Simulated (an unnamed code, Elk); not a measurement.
# Accuracy in the optics of LuInS2 (model structure)

Aim: to see which settings the spectrum of LuInS2 (model structure) depends on. The cell was made here by substitution or stacking, whether or not such a phase is known. It was built so: All Se replaced by S and Tl replaced by In in the R-3m structure of LuTlSe2. The cell is first relaxed with the unnamed code.

Method: DFT, PBE, all-electron APW+lo, Dirac cores, scalar-relativistic bands, independent-particle optical response without local fields, in Elk 11.2.3 (patched build).

### 1. Starting point

It takes space group R-3m (No. 166, trigonal). The conventional cell has a = 3.867 Å, b = 3.867 Å, c = 22.010 Å, α = 90.00°, β = 90.00°, γ = 120.00°. Nearest to Lu lie 6 S at 2.67 Å. Nearest to In lie 6 S at 3.14 Å. S has 3 Lu at 2.67 Å and 3 In at 3.14 Å nearest. All Se replaced by S and Tl replaced by In in the R-3m structure of LuTlSe2. Farther neighbours and most contacts between anions are not listed.

### 2. Relaxation

Spectra hang on bond lengths, so the cell is first brought to its minimum.

This step: DFT, PBE, plane-wave PAW, default files, scalar-relativistic, relaxation (unnamed code).

input.yaml reads:

```yaml
crystal:
  lattice:
    - [1.93364647, 1.11639131, 7.33652454]
    - [-1.93364647, 1.11639131, 7.33652454]
    - [0.0, -2.23278262, 7.33652454]
  atoms:
    - { symbol: Lu, position: [0.0, 0.0, 0.0] }
    - { symbol: In, position: [0.5, 0.5, 0.5] }
    - { symbol: S, position: [0.26686816, 0.26686816, 0.26686816] }
    - { symbol: S, position: [0.73313184, 0.73313184, 0.73313184] }
kpoints:
  mp_grid: { grid: [7, 7, 7] }
scf:
  occupations: { method: fermi_dirac, width: 0.05 }
hamiltonian:
  xc: pbe
output:
  forces: true
  stress: true
relax:
  f_tol: 0.02
  max_steps: 50
  cell: {}
```

Launch:

```sh
$ dft run input.yaml --threads 2 --pin off --max-ram 5120MiB --backend cpu --events-out ev --progress --plain --runs-dir out
```

Numbers of over 12 decimals in the logs are rounded to 6 here.

What it wrote:

```text
[...]
cell:  # Å, volume = 99.8935 Å³
    - [1.957199, 1.129990, 7.527944]
    - [-1.957199, 1.129990, 7.527944]
    - [0, -2.259979, 7.527944]
  atoms:
    - { symbol: Lu, position: [0, 0, 0] }
    - { symbol: In, position: [0.500000, 0.500000, 0.500000] }
    - { symbol: S, position: [0.267658, 0.267658, 0.267658] }
    - { symbol: S, position: [0.732342, 0.732342, 0.732342] }
[key lines of the parts left out:]
SCF converged after 7 iterations
Free energy (F): -22139.909829 eV
Fermi energy:    9.279074 eV
P = ⅓ Tr σ = -0.0069 GPa (-0.069 kbar)
```

Elapsed: 15 s, on 2 threads of Intel Xeon Platinum 8375C at 2.90GHz (Ice Lake), shared host; peak memory 0.54 GiB.

Step by step:

| step | energy less that of the first step (eV) | largest force component (eV/Å) | pressure (GPa) | volume (Å³) |
| --- | --- | --- | --- | --- |
| 1 | 0.0000 | 0.1414 | 2.84 | 95.02 |
| 2 | -0.0249 | 0.3358 | -1.12 | 100.81 |
| 3 | -0.0401 | 0.0378 | -0.14 | 100.37 |
| 4 | -0.0408 | 0.0011 | -0.01 | 99.89 |
| 5* | -0.0419 | 0.0009 | -0.01 | 99.89 |

Relaxation steps marked * repeat the geometry before them on a plane-wave basis chosen anew for their cell, so energy and pressure can jump there.

Forces are held to the 12 operations that the run works with; a distortion that breaks them can't arise in this run.

| conventional cell, symmetrised | before | after | change |
| --- | --- | --- | --- |
| a (Å) | 3.867 | 3.914 | +1.2 % |
| b (Å) | 3.867 | 3.914 | +1.2 % |
| c (Å) | 22.010 | 22.584 | +2.6 % |
| volume (Å³/atom) | 23.76 | 24.97 | +5.1 % |

The atoms that moved most (Å, as changes of fractional coordinates times the final cell):

| atom | dx | dy | dz | length |
| --- | --- | --- | --- | --- |
| S3 | 0.000 | 0.000 | 0.018 | 0.018 |
| S4 | 0.000 | 0.000 | -0.018 | 0.018 |

The relaxed structure:

```xyz
4
Lattice="1.9572 1.1300 7.5279 -1.9572 1.1300 7.5279 0.0000 -2.2600 7.5279" Properties=species:S:1:pos:R:3 pbc="T T T"
Lu    0.0000    0.0000    0.0000
In    0.0000    0.0000   11.2919
S     0.0000    0.0000    6.0447
S     0.0000    0.0000   16.5391
```

The relaxation ends with a largest force component of 9.5e-4 eV/Å and a pressure of -0.01 GPa.

### 3. Ground state

The self-consistent density comes first; it also tells whether there is a gap, which decides the occupations and the need for a Drude term.

This step: DFT, PBE, all-electron APW+lo, Dirac cores, scalar-relativistic bands, ground state (Elk 11.2.3 (patched build)).

elk.in reads:

```
tasks
  0
  120

xctype
  20

nempty
  10

lorbcnd
  .true.

rgkmax
  7.0

swidth
  0.0018375

maxscl
  100

epsengy
  1e-05

sppath
  './'

avec
  3.698570786773 2.135370839360 14.225752766553
  -3.698570786773 2.135370839360 14.225752766553
  0.000000000000 -4.270741678720 14.225752766553

atoms
  3
  'Lu.in'
  1
  0.000000000000 0.000000000000 0.000000000000   0.000 0.000 0.000
  'In.in'
  1
  0.500000000000 0.500000000000 0.500000000000   0.000 0.000 0.000
  'S.in'
  2
  0.267658074200 0.267658074200 0.267658074200   0.000 0.000 0.000
  0.732341925800 0.732341925800 0.732341925800   0.000 0.000 0.000

ngridk
  6 6 6
```

Launch:

```sh
$ OMP_NUM_THREADS=2 elk
```

What it wrote:

```text
┌─────────────────────────┐
│ Elk code version 11.2.3 │
└─────────────────────────┘

All units are atomic (Hartree, Bohr, etc.)

┌─────────────────────────────────────────────────┐
│ Ground-state run starting from atomic densities │
└─────────────────────────────────────────────────┘

Lattice vectors :
   3.698570787       2.135370839       14.22575277
  -3.698570787       2.135370839       14.22575277
   0.000000000      -4.270741679       14.22575277

Reciprocal lattice vectors :
  0.8494071993      0.4904054752      0.1472256081
[...]
muffin-tins (core leakage)
  species : 1 (Lu)
[...]
species : 2 (In)
[...]
species : 3 (S)
   atom 1                    :    14.56218389     (  0.7041694282E-04)
   atom 2                    :    14.56218389     (  0.7041694282E-04)
 total in muffin-tins        :    145.5612512
 total calculated charge     :    151.9970903
 total charge                :    152.0000000
 error                       :   0.2909712080E-02

┌──────────────────────────────┐
│ Self-consistent loop stopped │
└──────────────────────────────┘

Warning : core states of species 2 leak from the muffin-tin :   0.1271658058E-03

Wrote STATE.OUT
[key lines of the parts left out:]
total energy                :     -21262.997272849
```

Read-outs, printed or worked out from the files:

| Property | Result |
| --- | --- |
| total energy | -21263 Ha |
| Fermi energy | 5.379 eV |
| DOS at the Fermi level | 2.32e-4 states/eV/cell |
| gap on the k-mesh | 0.8048 eV |
| direct gap on the mesh | 2.038 eV |

There is a gap, 0.80 eV on this mesh (points off the mesh can give less), so no carriers' term is needed.

### 4. Independent particles

With the density converged, the vertical transitions are summed over the zone.

This step: DFT, PBE, all-electron APW+lo, Dirac cores, scalar-relativistic bands, independent-particle optical response without local fields (Elk 11.2.3 (patched build)).

elk.in: that of step 3 with these lines changed.

```diff
@@ -1,4 +1,7 @@
 tasks
-  0
-  120
+  121
+
+optcomp
+  1 1
+  3 3
 
@@ -17,9 +20,7 @@
 swidth
-  0.0018375
+  0.0110248
 
-maxscl
-  100
-
-epsengy
-  1e-05
+wplot
+  400 100 0
+  0.0 0.55124
```

Launch:

```sh
$ OMP_NUM_THREADS=2 elk
```

What it wrote:

```text
┌─────────────────────────────────┐
│ Elk code version 11.2.3 started │
└─────────────────────────────────┘

Info(readinput): the functional depends on the density's gradient
 muffin-tin radial points multiplied by    2.00000
 (not where nrmtscf is given)

┌────────────────────┐
│ Current task : 121 │
└────────────────────┘

Info(dielectric):
 dielectric tensor written to EPSILON_ij.OUT
 optical conductivity written to SIGMA_ij.OUT
 for components
  i = 1, j = 1
  i = 3, j = 3

┌──────────────────┐
│ Elk code stopped │
└──────────────────┘
```

Read-outs, printed or worked out from the files:

| Quantity | Value |
| --- | --- |
| electronic dielectric constant ε∞, mean over x, y and z (by symmetry where fewer were run) | 8.816 |

Sum at mesh points, not converged in k; values under the direct gap are tails of Lorentzian lines. Im ε against photon energy; read off at these points:

| photon energy (eV) | E ∥ x | E ∥ z |
| --- | --- | --- |
| 0.00 | 0 | 0 |
| 0.50 | 0.144 | 0.152 |
| 1.00 | 0.333 | 0.347 |
| 1.50 | 0.679 | 0.692 |
| 2.00 | 1.66 | 1.63 |
| 2.50 | 3.46 | 3.08 |
| 3.00 | 6.93 | 5.93 |
| 3.50 | 12.5 | 14.3 |
| 3.71 | 14.3 | 16.1 |
| 4.00 | 11.9 | 18.0 |
| 4.50 | 10.2 | 14.9 |
| 5.00 | 9.04 | 11.3 |
| 5.50 | 7.57 | 7.12 |
| 6.00 | 6.94 | 6.19 |
| 6.50 | 4.91 | 3.99 |
| 7.00 | 3.44 | 2.62 |
| 7.50 | 3.53 | 2.06 |
| 8.00 | 3.66 | 1.95 |
| 8.50 | 3.89 | 1.95 |
| 9.00 | 2.94 | 1.96 |
| 9.50 | 2.47 | 2.14 |
| 10.00 | 2.03 | 1.75 |
| 10.50 | 1.83 | 1.75 |
| 11.00 | 1.60 | 1.85 |
| 11.50 | 1.48 | 1.63 |
| 12.00 | 1.31 | 1.39 |
| 12.50 | 1.19 | 1.23 |
| 13.00 | 1.01 | 0.995 |
| 13.50 | 0.796 | 0.912 |
| 14.00 | 0.695 | 0.850 |
| 14.50 | 0.636 | 0.719 |

The Im ε (E ∥ x) has its highest peak at 3.71 eV. 

### 5. RPA with local fields

Local fields let the induced charge screen the field inside the cell, which as a rule lowers ε, most along directions where the density is uneven.

This step: DFT, PBE, all-electron APW+lo, Dirac cores, scalar-relativistic bands, RPA, optical limit (Elk 11.2.3 (patched build)).

elk.in: that of step 4 with these lines changed.

```diff
@@ -1,3 +1,9 @@
 tasks
-  121
+  320
+
+fxctype
+  1
+
+gmaxrf
+  1.5
```

Launch:

```sh
$ OMP_NUM_THREADS=2 elk
```

What it wrote:

```text
┌─────────────────────────────────┐
│ Elk code version 11.2.3 started │
└─────────────────────────────────┘

Info(readinput): the functional depends on the density's gradient
 muffin-tin radial points multiplied by    2.00000
 (not where nrmtscf is given)

┌────────────────────┐
│ Current task : 320 │
└────────────────────┘

Info(tddftlr):
 Dielectric tensor written to EPSILON_TDDFT_ij.OUT
 Inverse written to EPSINV_TDDFT_ij.OUT
 Macroscopic part written to EPSM_TDDFT_ij.OUT
 for components
  i = 1, j = 1
  i = 3, j = 3

 Faraday angle parameters Δδ and Δβ written to FARADAY.OUT
 MOKE Kerr angle written to KERR_TDDFT.OUT
 Magnetic linear dichroism (MLD) spectrum written to MLD.OUT

 Note that the q-vector is zero and therefore the head of the
 tensor is a 3 × 3 matrix and the wings are 3 × ngrf matrices

┌──────────────────┐
│ Elk code stopped │
└──────────────────┘
```

Read-outs, printed or worked out from the files:

| Quantity | Value |
| --- | --- |
| electronic dielectric constant ε∞, mean over x, y and z (by symmetry where fewer were run) | 7.847 |

The runs together, line E ∥ x. Im ε, E ∥ x against photon energy; read off at these points:

| photon energy (eV) | base run | RPA with local fields |
| --- | --- | --- |
| 0.00 | 0 | - |
| 0.50 | 0.144 | 0.115 |
| 1.00 | 0.333 | 0.264 |
| 1.50 | 0.679 | 0.528 |
| 2.00 | 1.66 | 1.25 |
| 2.50 | 3.46 | 2.44 |
| 3.00 | 6.93 | 5.44 |
| 3.50 | 12.5 | 10.3 |
| 3.71 | 14.3 | 12.1 |
| 3.75 | 14.3 | 12.1 |
| 4.00 | 11.9 | 10.4 |
| 4.50 | 10.2 | 8.62 |
| 5.00 | 9.04 | 8.48 |
| 5.50 | 7.57 | 7.09 |
| 6.00 | 6.94 | 6.52 |
| 6.50 | 4.91 | 4.80 |
| 7.00 | 3.44 | 3.39 |
| 7.50 | 3.53 | 3.32 |
| 8.00 | 3.66 | 3.35 |
| 8.50 | 3.89 | 3.61 |
| 9.00 | 2.94 | 2.78 |
| 9.50 | 2.47 | 2.22 |
| 10.00 | 2.03 | 1.82 |
| 10.50 | 1.83 | 1.58 |
| 11.00 | 1.60 | 1.40 |
| 11.50 | 1.48 | 1.24 |
| 12.00 | 1.31 | 1.14 |
| 12.50 | 1.19 | 1.02 |
| 13.00 | 1.01 | 0.995 |
| 13.50 | 0.796 | 0.832 |
| 14.00 | 0.695 | 0.712 |
| 14.50 | 0.636 | 0.645 |

ε∞ goes from 8.82 to 7.85.

### 6. Broadening, 0.05 eV

Only the lines' width or shape changes, not the transitions.

This step: DFT, PBE, all-electron APW+lo, Dirac cores, scalar-relativistic bands, independent-particle optical response without local fields (Elk 11.2.3 (patched build)).

elk.in: that of step 5 with these lines changed.

```diff
@@ -1,9 +1,3 @@
 tasks
-  320
-
-fxctype
-  1
-
-gmaxrf
-  1.5
+  121
 
@@ -26,3 +20,3 @@
 swidth
-  0.0110248
+  0.0018375
```

Launch:

```sh
$ OMP_NUM_THREADS=2 elk
```

What it wrote:

```text
┌─────────────────────────────────┐
│ Elk code version 11.2.3 started │
└─────────────────────────────────┘

Info(readinput): the functional depends on the density's gradient
 muffin-tin radial points multiplied by    2.00000
 (not where nrmtscf is given)

┌────────────────────┐
│ Current task : 121 │
└────────────────────┘

Info(dielectric):
 dielectric tensor written to EPSILON_ij.OUT
 optical conductivity written to SIGMA_ij.OUT
 for components
  i = 1, j = 1
  i = 3, j = 3

┌──────────────────┐
│ Elk code stopped │
└──────────────────┘
```

Numbers from this step:

| Item | Value |
| --- | --- |
| electronic dielectric constant ε∞, mean over x, y and z (by symmetry where fewer were run) | 8.857 |

The Im ε, E ∥ x has structure finer than the step of the table below, so its rows give means over 0.5 eV, whole bins alone (the curve runs from 0 to 15.0 eV). Peaks (eV: height): base run 3.71: 14.3; broadening, 0.05 eV 2.77: 9.72, 3.75: 27.9, 4.65: 12.5.

The runs together, line E ∥ x. Table of Im ε, E ∥ x by photon energy; means over each step:

| photon energy (eV) | base run | broadening, 0.05 eV |
| --- | --- | --- |
| 0.5 | 0.146 | 0.0247 |
| 1.0 | 0.339 | 0.0581 |
| 1.5 | 0.704 | 0.129 |
| 2.0 | 1.68 | 1.06 |
| 2.5 | 3.65 | 2.49 |
| 3.0 | 6.97 | 6.93 |
| 3.5 | 12.1 | 16.2 |
| 4.0 | 12.1 | 13.8 |
| 4.5 | 10.2 | 11.1 |
| 5.0 | 9.06 | 9.81 |
| 5.5 | 7.62 | 7.65 |
| 6.0 | 6.84 | 7.92 |
| 6.5 | 4.93 | 4.63 |
| 7.0 | 3.52 | 2.67 |
| 7.5 | 3.53 | 3.40 |
| 8.0 | 3.69 | 3.71 |
| 8.5 | 3.79 | 4.46 |
| 9.0 | 2.97 | 2.83 |
| 9.5 | 2.45 | 2.40 |
| 10.0 | 2.04 | 1.88 |
| 10.5 | 1.82 | 1.80 |
| 11.0 | 1.61 | 1.51 |
| 11.5 | 1.48 | 1.48 |
| 12.0 | 1.32 | 1.28 |
| 12.5 | 1.18 | 1.18 |
| 13.0 | 1.01 | 0.982 |
| 13.5 | 0.802 | 0.698 |
| 14.0 | 0.696 | 0.634 |
| 14.5 | 0.640 | 0.544 |

ε∞ goes from 8.82 to 8.86.

### 7. Long-range kernel, α = 0.1 with scissors of 0.5 eV

The long-range kernel −α/q² adds an attraction of electron and hole with one typed parameter; it suits continuum excitons, not bound series.

This step: DFT, PBE, all-electron APW+lo, Dirac cores, scalar-relativistic bands, linear-response TDDFT with the long-range kernel, α = 0.1, optical limit (Elk 11.2.3 (patched build)).

elk.in: that of step 6 with these lines changed.

```diff
@@ -1,3 +1,9 @@
 tasks
-  121
+  320
+
+fxctype
+  200
+
+gmaxrf
+  1.5
 
@@ -6,2 +12,5 @@
   3 3
+
+fxclrc
+  0.1 0.0
 
@@ -20,3 +29,3 @@
 swidth
-  0.0018375
+  0.0110248
 
@@ -25,2 +34,5 @@
   0.0 0.55124
+
+scissor
+  0.018375
```

Launch:

```sh
$ OMP_NUM_THREADS=2 elk
```

What it wrote:

```text
┌─────────────────────────────────┐
│ Elk code version 11.2.3 started │
└─────────────────────────────────┘

Info(readinput): the functional depends on the density's gradient
 muffin-tin radial points multiplied by    2.00000
 (not where nrmtscf is given)

┌────────────────────┐
│ Current task : 320 │
└────────────────────┘

Info(tddftlr):
 Dielectric tensor written to EPSILON_TDDFT_ij.OUT
 Inverse written to EPSINV_TDDFT_ij.OUT
 Macroscopic part written to EPSM_TDDFT_ij.OUT
 for components
  i = 1, j = 1
  i = 3, j = 3

 Faraday angle parameters Δδ and Δβ written to FARADAY.OUT
 MOKE Kerr angle written to KERR_TDDFT.OUT
 Magnetic linear dichroism (MLD) spectrum written to MLD.OUT

 Note that the q-vector is zero and therefore the head of the
 tensor is a 3 × 3 matrix and the wings are 3 × ngrf matrices

┌──────────────────┐
│ Elk code stopped │
└──────────────────┘
```

Read-outs, printed or worked out from the files:

```
electronic dielectric constant ε∞, mean over x, y and z (by symmetry where fewer were run) : 7.521
```

The runs together, line E ∥ x. The Im ε, E ∥ x by photon energy; read off at these points:

| photon energy (eV) | RPA with local fields | long-range kernel, α = 0.1 with scissors of 0.5 eV |
| --- | --- | --- |
| 0.50 | 0.115 | 0.0863 |
| 1.00 | 0.264 | 0.190 |
| 1.50 | 0.528 | 0.342 |
| 2.00 | 1.25 | 0.634 |
| 2.50 | 2.44 | 1.46 |
| 3.00 | 5.44 | 2.89 |
| 3.50 | 10.3 | 6.47 |
| 3.75 | 12.1 | 8.51 |
| 4.00 | 10.4 | 12.0 |
| 4.20 | 8.95 | 13.3 |
| 4.50 | 8.62 | 10.7 |
| 5.00 | 8.48 | 8.90 |
| 5.50 | 7.09 | 8.52 |
| 6.00 | 6.52 | 7.00 |
| 6.50 | 4.80 | 6.35 |
| 7.00 | 3.39 | 4.63 |
| 7.50 | 3.32 | 3.31 |
| 8.00 | 3.35 | 3.27 |
| 8.50 | 3.61 | 3.30 |
| 9.00 | 2.78 | 3.53 |
| 9.50 | 2.22 | 2.69 |
| 10.00 | 1.82 | 2.16 |
| 10.50 | 1.58 | 1.78 |
| 11.00 | 1.40 | 1.55 |
| 11.50 | 1.24 | 1.38 |
| 12.00 | 1.14 | 1.22 |
| 12.50 | 1.02 | 1.12 |
| 13.00 | 0.995 | 1.01 |
| 13.50 | 0.832 | 0.986 |
| 14.00 | 0.712 | 0.826 |
| 14.50 | 0.645 | 0.708 |

Against “RPA with local fields”: ε∞ goes from 7.85 to 7.52. Kernel and scissors change together here, so their effects are mixed.

### 8. RPA-bootstrap kernel with scissors of 0.5 eV

The RPA-bootstrap kernel takes its long-range strength once from the RPA dielectric constant, with no iteration.

This step: DFT, PBE, all-electron APW+lo, Dirac cores, scalar-relativistic bands, linear-response TDDFT with the rbo kernel, optical limit (Elk 11.2.3 (patched build)).

elk.in: that of step 7 with these lines changed.

```diff
@@ -4,3 +4,3 @@
 fxctype
-  200
+  212
 
@@ -12,5 +12,2 @@
   3 3
-
-fxclrc
-  0.1 0.0
```

Launch:

```sh
$ OMP_NUM_THREADS=2 elk
```

What it wrote:

```text
┌─────────────────────────────────┐
│ Elk code version 11.2.3 started │
└─────────────────────────────────┘

Info(readinput): the functional depends on the density's gradient
 muffin-tin radial points multiplied by    2.00000
 (not where nrmtscf is given)

┌────────────────────┐
│ Current task : 320 │
└────────────────────┘

Error(genvfxc): fxctype not defined : 212 0 0
```

The run ended with an error.

The program's message: “Error(genvfxc): fxctype not defined : 212 0 0”

### 9. A changed input

In this try the input is made faulty on purpose, to show what that does.

This step: DFT, PBE, all-electron APW+lo, Dirac cores, scalar-relativistic bands, independent-particle optical response without local fields (Elk 11.2.3 (patched build)).

elk.in: that of step 8 with these lines changed.

```diff
@@ -1,9 +1,3 @@
 tasks
-  320
-
-fxctype
-  212
-
-gmaxrf
-  1.5
+  121
 
@@ -30,6 +24,3 @@
   400 100 0
-  0.0 0.55124
-
-scissor
-  0.018375
+  0.0 15
```

Launch:

```sh
$ OMP_NUM_THREADS=2 elk
```

What it wrote:

```text
┌─────────────────────────────────┐
│ Elk code version 11.2.3 started │
└─────────────────────────────────┘

Info(readinput): the functional depends on the density's gradient
 muffin-tin radial points multiplied by    2.00000
 (not where nrmtscf is given)

Info(elk): several copies of Elk may be running in this path
(this could be intentional, or result from a previous crash,
 or arise from an incorrect MPI compilation)

┌────────────────────┐
│ Current task : 121 │
└────────────────────┘

Info(dielectric):
 dielectric tensor written to EPSILON_ij.OUT
 optical conductivity written to SIGMA_ij.OUT
 for components
  i = 1, j = 1
  i = 3, j = 3

┌──────────────────┐
│ Elk code stopped │
└──────────────────┘
```

The run finished. A setting was moved off its sound value on purpose, so it serves as a test and not as the result.

The fault put into the input: the energy window typed in electronvolts.

The cure is to go back to the base run's input.

ε∞ stays at 8.82.

The runs together, line E ∥ x. The Im ε, E ∥ x by photon energy; read off at these points:

| photon energy (eV) | sound run | this run |
| --- | --- | --- |
| 0.00 | 0 | 0 |
| 0.50 | 0.144 | 0.168 |
| 1.00 | 0.333 | 0.336 |
| 1.50 | 0.679 | 1.02 |
| 2.00 | 1.66 | 1.72 |
| 2.50 | 3.46 | 4.23 |
| 3.00 | 6.93 | 6.89 |
| 3.50 | 12.5 | 8.92 |
| 3.71 | 14.3 | 9.73 |
| 4.00 | 11.9 | 10.9 |
| 4.09 | 11.1 | 11.1 |
| 4.50 | 10.2 | 10.1 |
| 5.00 | 9.04 | 8.89 |
| 5.50 | 7.57 | 7.84 |
| 6.00 | 6.94 | 6.83 |
| 6.50 | 4.91 | 5.40 |
| 7.00 | 3.44 | 3.84 |
| 7.50 | 3.53 | 3.52 |
| 8.00 | 3.66 | 3.70 |
| 8.50 | 3.89 | 3.39 |
| 9.00 | 2.94 | 2.86 |
| 9.50 | 2.47 | 2.42 |
| 10.00 | 2.03 | 2.04 |
| 10.50 | 1.83 | 1.78 |
| 11.00 | 1.60 | 1.60 |
| 11.50 | 1.48 | 1.44 |
| 12.00 | 1.31 | 1.29 |
| 12.50 | 1.19 | 1.13 |
| 13.00 | 1.01 | 0.970 |
| 13.50 | 0.796 | 0.831 |
| 14.00 | 0.695 | 0.719 |
| 14.50 | 0.636 | 0.661 |

[end of part 1 of 2]

[Machine, clock and banner lines and Python warnings are left out of the logs.]

[Logs are printed without paths, hosts, clocks, repeated set-up lines and the standing remarks that a program may print on its own settings, such as how far it seeks lower states.]

[Hosts, paths, dates, database ids (printed as entryN), source tags and the programs' standing remarks are cut or masked in the printed files.]
